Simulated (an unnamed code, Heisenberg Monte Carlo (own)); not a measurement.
## TlNiF3: the spin model worked by hand

Task: from a short table of exchange couplings for TlNiF3, derive the molecular field and what follows from it.

Method: PBE with U = 6 eV on Ni d; plane-wave spin-polarised DFT, collinear, default PAW files, exchange couplings from one run's states, in the unnamed code.

In doubt: couplings from runs with rigid moments are approximate, which bears on exchange couplings and what follows from them.

## 1. Starting point

The structure is cubic, space group Pm-3m (No. 221). Conventional cell: a = 4.087 Å, b = 4.087 Å, c = 4.087 Å, α = 90.00°, β = 90.00°, γ = 90.00°. Tl has 12 F at 2.89 Å nearest. Nearest to Ni lie 6 F at 2.04 Å. Nearest to F lie 2 Ni at 2.04 Å. Farther neighbours and most contacts between anions are not listed.

## 2. The couplings

File input.yaml:

```yaml
crystal:
  lattice:
    - [8.1747150466, 0.0, 0.0]
    - [4.0873575233, 4.0873575233, 0.0]
    - [4.0873575233, 0.0, 4.0873575233]
  atoms:
    - { symbol: Tl, position: [0.75, 0.5, 0.5] }
    - { symbol: Tl, position: [0.25, 0.5, 0.5] }
    - { symbol: Ni, position: [0.0, 0.0, 0.0], spin: 1.8 }
    - { symbol: Ni, position: [0.5, 0.0, 0.0], spin: -1.8 }
    - { symbol: F, position: [0.25, 0.0, 0.0] }
    - { symbol: F, position: [0.75, 0.0, 0.0] }
    - { symbol: F, position: [0.75, 0.5, 0.0] }
    - { symbol: F, position: [0.25, 0.5, 0.0] }
    - { symbol: F, position: [0.75, 0.0, 0.5] }
    - { symbol: F, position: [0.25, 0.0, 0.5] }
magnetization:
  spin_polarized: true
kpoints:
  mp_grid: { grid: [4, 8, 8] }
  band_path:
    path:
      - [0.0, 0.0, 0.0]
      - [0.0, 0.5, 0.0]
      - [0.25, 0.625, 0.25]
      - [0.75, 0.75, 0.375]
      - [0.0, 0.0, 0.0]
      - [0.5, 0.5, 0.5]
      - [0.5, 0.75, 0.25]
    npoints: 11
hamiltonian:
  xc: pbe
  hubbard:
    sites: [{ species: Ni, l: d, u_eff: 6.0, starting_ns: occupation_matrices }]
    projectors: ortho-atomic
scf:
  occupations: { method: fermi_dirac, width: 0.1 }
  lower_state_search: "off"
output:
  write_bands: true
  eigenstates:
    nscf_kmesh: { grid: [4, 8, 8] }
    top_band: c104
    exchange_couplings: { magnetic: [{ species: Ni }] }
checkpoint:
  read: ground.run
```

Run with:

```bash
dft run input.yaml --threads 4 --pin off --max-ram 8192MiB --backend cpu --events-out ev --progress --plain --runs-dir out
```

Numbers of over 12 decimals in the logs are rounded to 6 here.

The program printed:

```text
[...]
k-point 1 ↑: bands = [... 48 lower, 4.8791, 4.9287, 5.0546, 5.6193, 10.8682, 10.9373, 13.1420, 13.7391, ... 9 higher]
  k-point 2 ↑: bands = [... 48 lower, 4.8757, 4.9428, 5.7686, 6.2384, 10.6830, 10.9378, 12.5590, 13.1557, ... 9 higher]
  k-point 18 ↓: bands = [... 48 lower, 5.0791, 5.0791, 6.5420, 6.5631, 10.7734, 10.7734, 12.4303, 12.4757, ... 9 higher]
Occupation matrices written to <dir>
[key lines of the parts left out:]
SCF converged after 16 iterations
Magnetization: 0.0000 μB (52.0000 up, 52.0000 down)
Free energy (F): -39416.972244 eV
Fermi energy:    8.657742 eV
```

Wall time 4.1 min (4 threads of Arm Neoverse V1, shared host); peak memory 2.4 GiB; 16 min of CPU time.

This run about the antiferromagnetic state, at constrained moments, gave the couplings below. The convention is E = −Σ J_ij e_i·e_j over ordered pairs of unit vectors, so every pair counts twice and J > 0 favours parallel moments. The Ni atoms that carry the moments see the same couplings, so one of them stands for all; s is +1 for neighbours whose moment is parallel in this state and −1 for opposed ones.

```
distance (Å)  neighbours z   s  J (meV)
        4.09             6  -1    -4.22
        5.78            12  +1  -0.0738
```

Shells beyond 5.78 Å are left out: from this cut on the running sum stays, over the next shells, within 2.5 % of the sum out to 10.0 Å, so closeness to the program's value is partly built in; the exercise shows the formula.

## 3. Mean-field temperature

In mean field each spin sees h = 2 J₀ m along its own direction, with J₀ = Σ z s J (the 2 comes from counting each pair twice). For classical unit spins m = coth x − 1/x with x = h/k_BT, which is x/3 for small x, so order sets in at k_BT = 2 J₀/3.

| distance (Å) | z × s × J | term (meV) | running J₀ (meV) | 2 J₀/3k_B (K) |
| --- | --- | --- | --- | --- |
| 4.09 | 6 × (-1) × (-4.22) | 25.3 | 25.3 | 196 |
| 5.78 | 12 × (+1) × (-0.0738) | -0.886 | 24.4 | 189 |

With k_B = 0.08617 meV/K: T = 2 × 24.43 / (3 × 0.08617) = 189 K. The program, summing all shells, gives 191 K.

## 4. Energies of other orders

The energy of a collinear order is −Σ z s J a spin, with the signs s of that order. Summed by program over every pair out to 10.0 Å, against the free energies of self-consistent runs at a smearing of 0.1 eV (meV a magnetic atom, above «antiferro q=(1/2,1/2,1/2) +−»; q in fractions of the reciprocal vectors of the smallest cell):

| typed order | from the couplings | self-consistent | largest moment (μB) |
| --- | --- | --- | --- |
| antiferro q=(0,1/2,1/2) +− | 15.7 | 15.9 | 1.76 |
| antiferro q=(0,0,1/2) +− | 32.6 | 33.3 | 1.77 |
| ferro + | 50.7 | 51.9 | 1.78 |

## 5. Outcome

| Item | Value |
| --- | --- |
| J₀ from the table | 24.4 meV |
| mean-field temperature by hand | 189 K |
| mean-field temperature of the program | 191 K |

What this shows: The table gives J₀ = 24.4 meV and a mean-field temperature of 189 K, 0.86 % from the program's value. Summed by distance, the neighbours at 4.09 Å support the order most, with 25.3 meV. The couplings miss the energies of the other orders by up to 2 %; leaving out the last 1 Å of pairs moves the sums by up to 0.0235 meV. Fluctuations lower the estimate: 125 K by Tyablikov, 129 K by Monte Carlo (own code), smoothed heat-capacity peak and 141 K by its susceptibility peak, against 191 K in mean field.

To bear in mind: In sibling runs with other settings (the kind of rotation and the Hubbard U; 1 of 6 at rigid moments) the mean-field temperature, where this order stays the lowest by its couplings, runs from 100 to 559 K. This exercise is set only for crystals whose listed pairs give the program's mean-field value within 4 %, so that agreement is no test of the method. Temperatures are for classical spins of fixed length. The cell is a computed entry of a database, at its computed volume; whether it is the phase that this substance takes at low temperature was not checked, so the results belong to this structure alone. The program's own search for lower states was off in the run that this rests on.

[Logs and program files are shortened in this print: banners, set-up blocks, solver, clock and traceback lines can be left out without a mark of their own.]

[Logs are printed without paths, hosts, clocks, repeated set-up lines and the standing remarks that a program may print on its own settings, such as how far it seeks lower states.]

[Hosts, paths, dates, database ids (printed as entryN), source tags and the programs' standing remarks are cut or masked in the printed files.]

[Where a cell is said to come from a database of computed structures, the database is the Materials Project.]
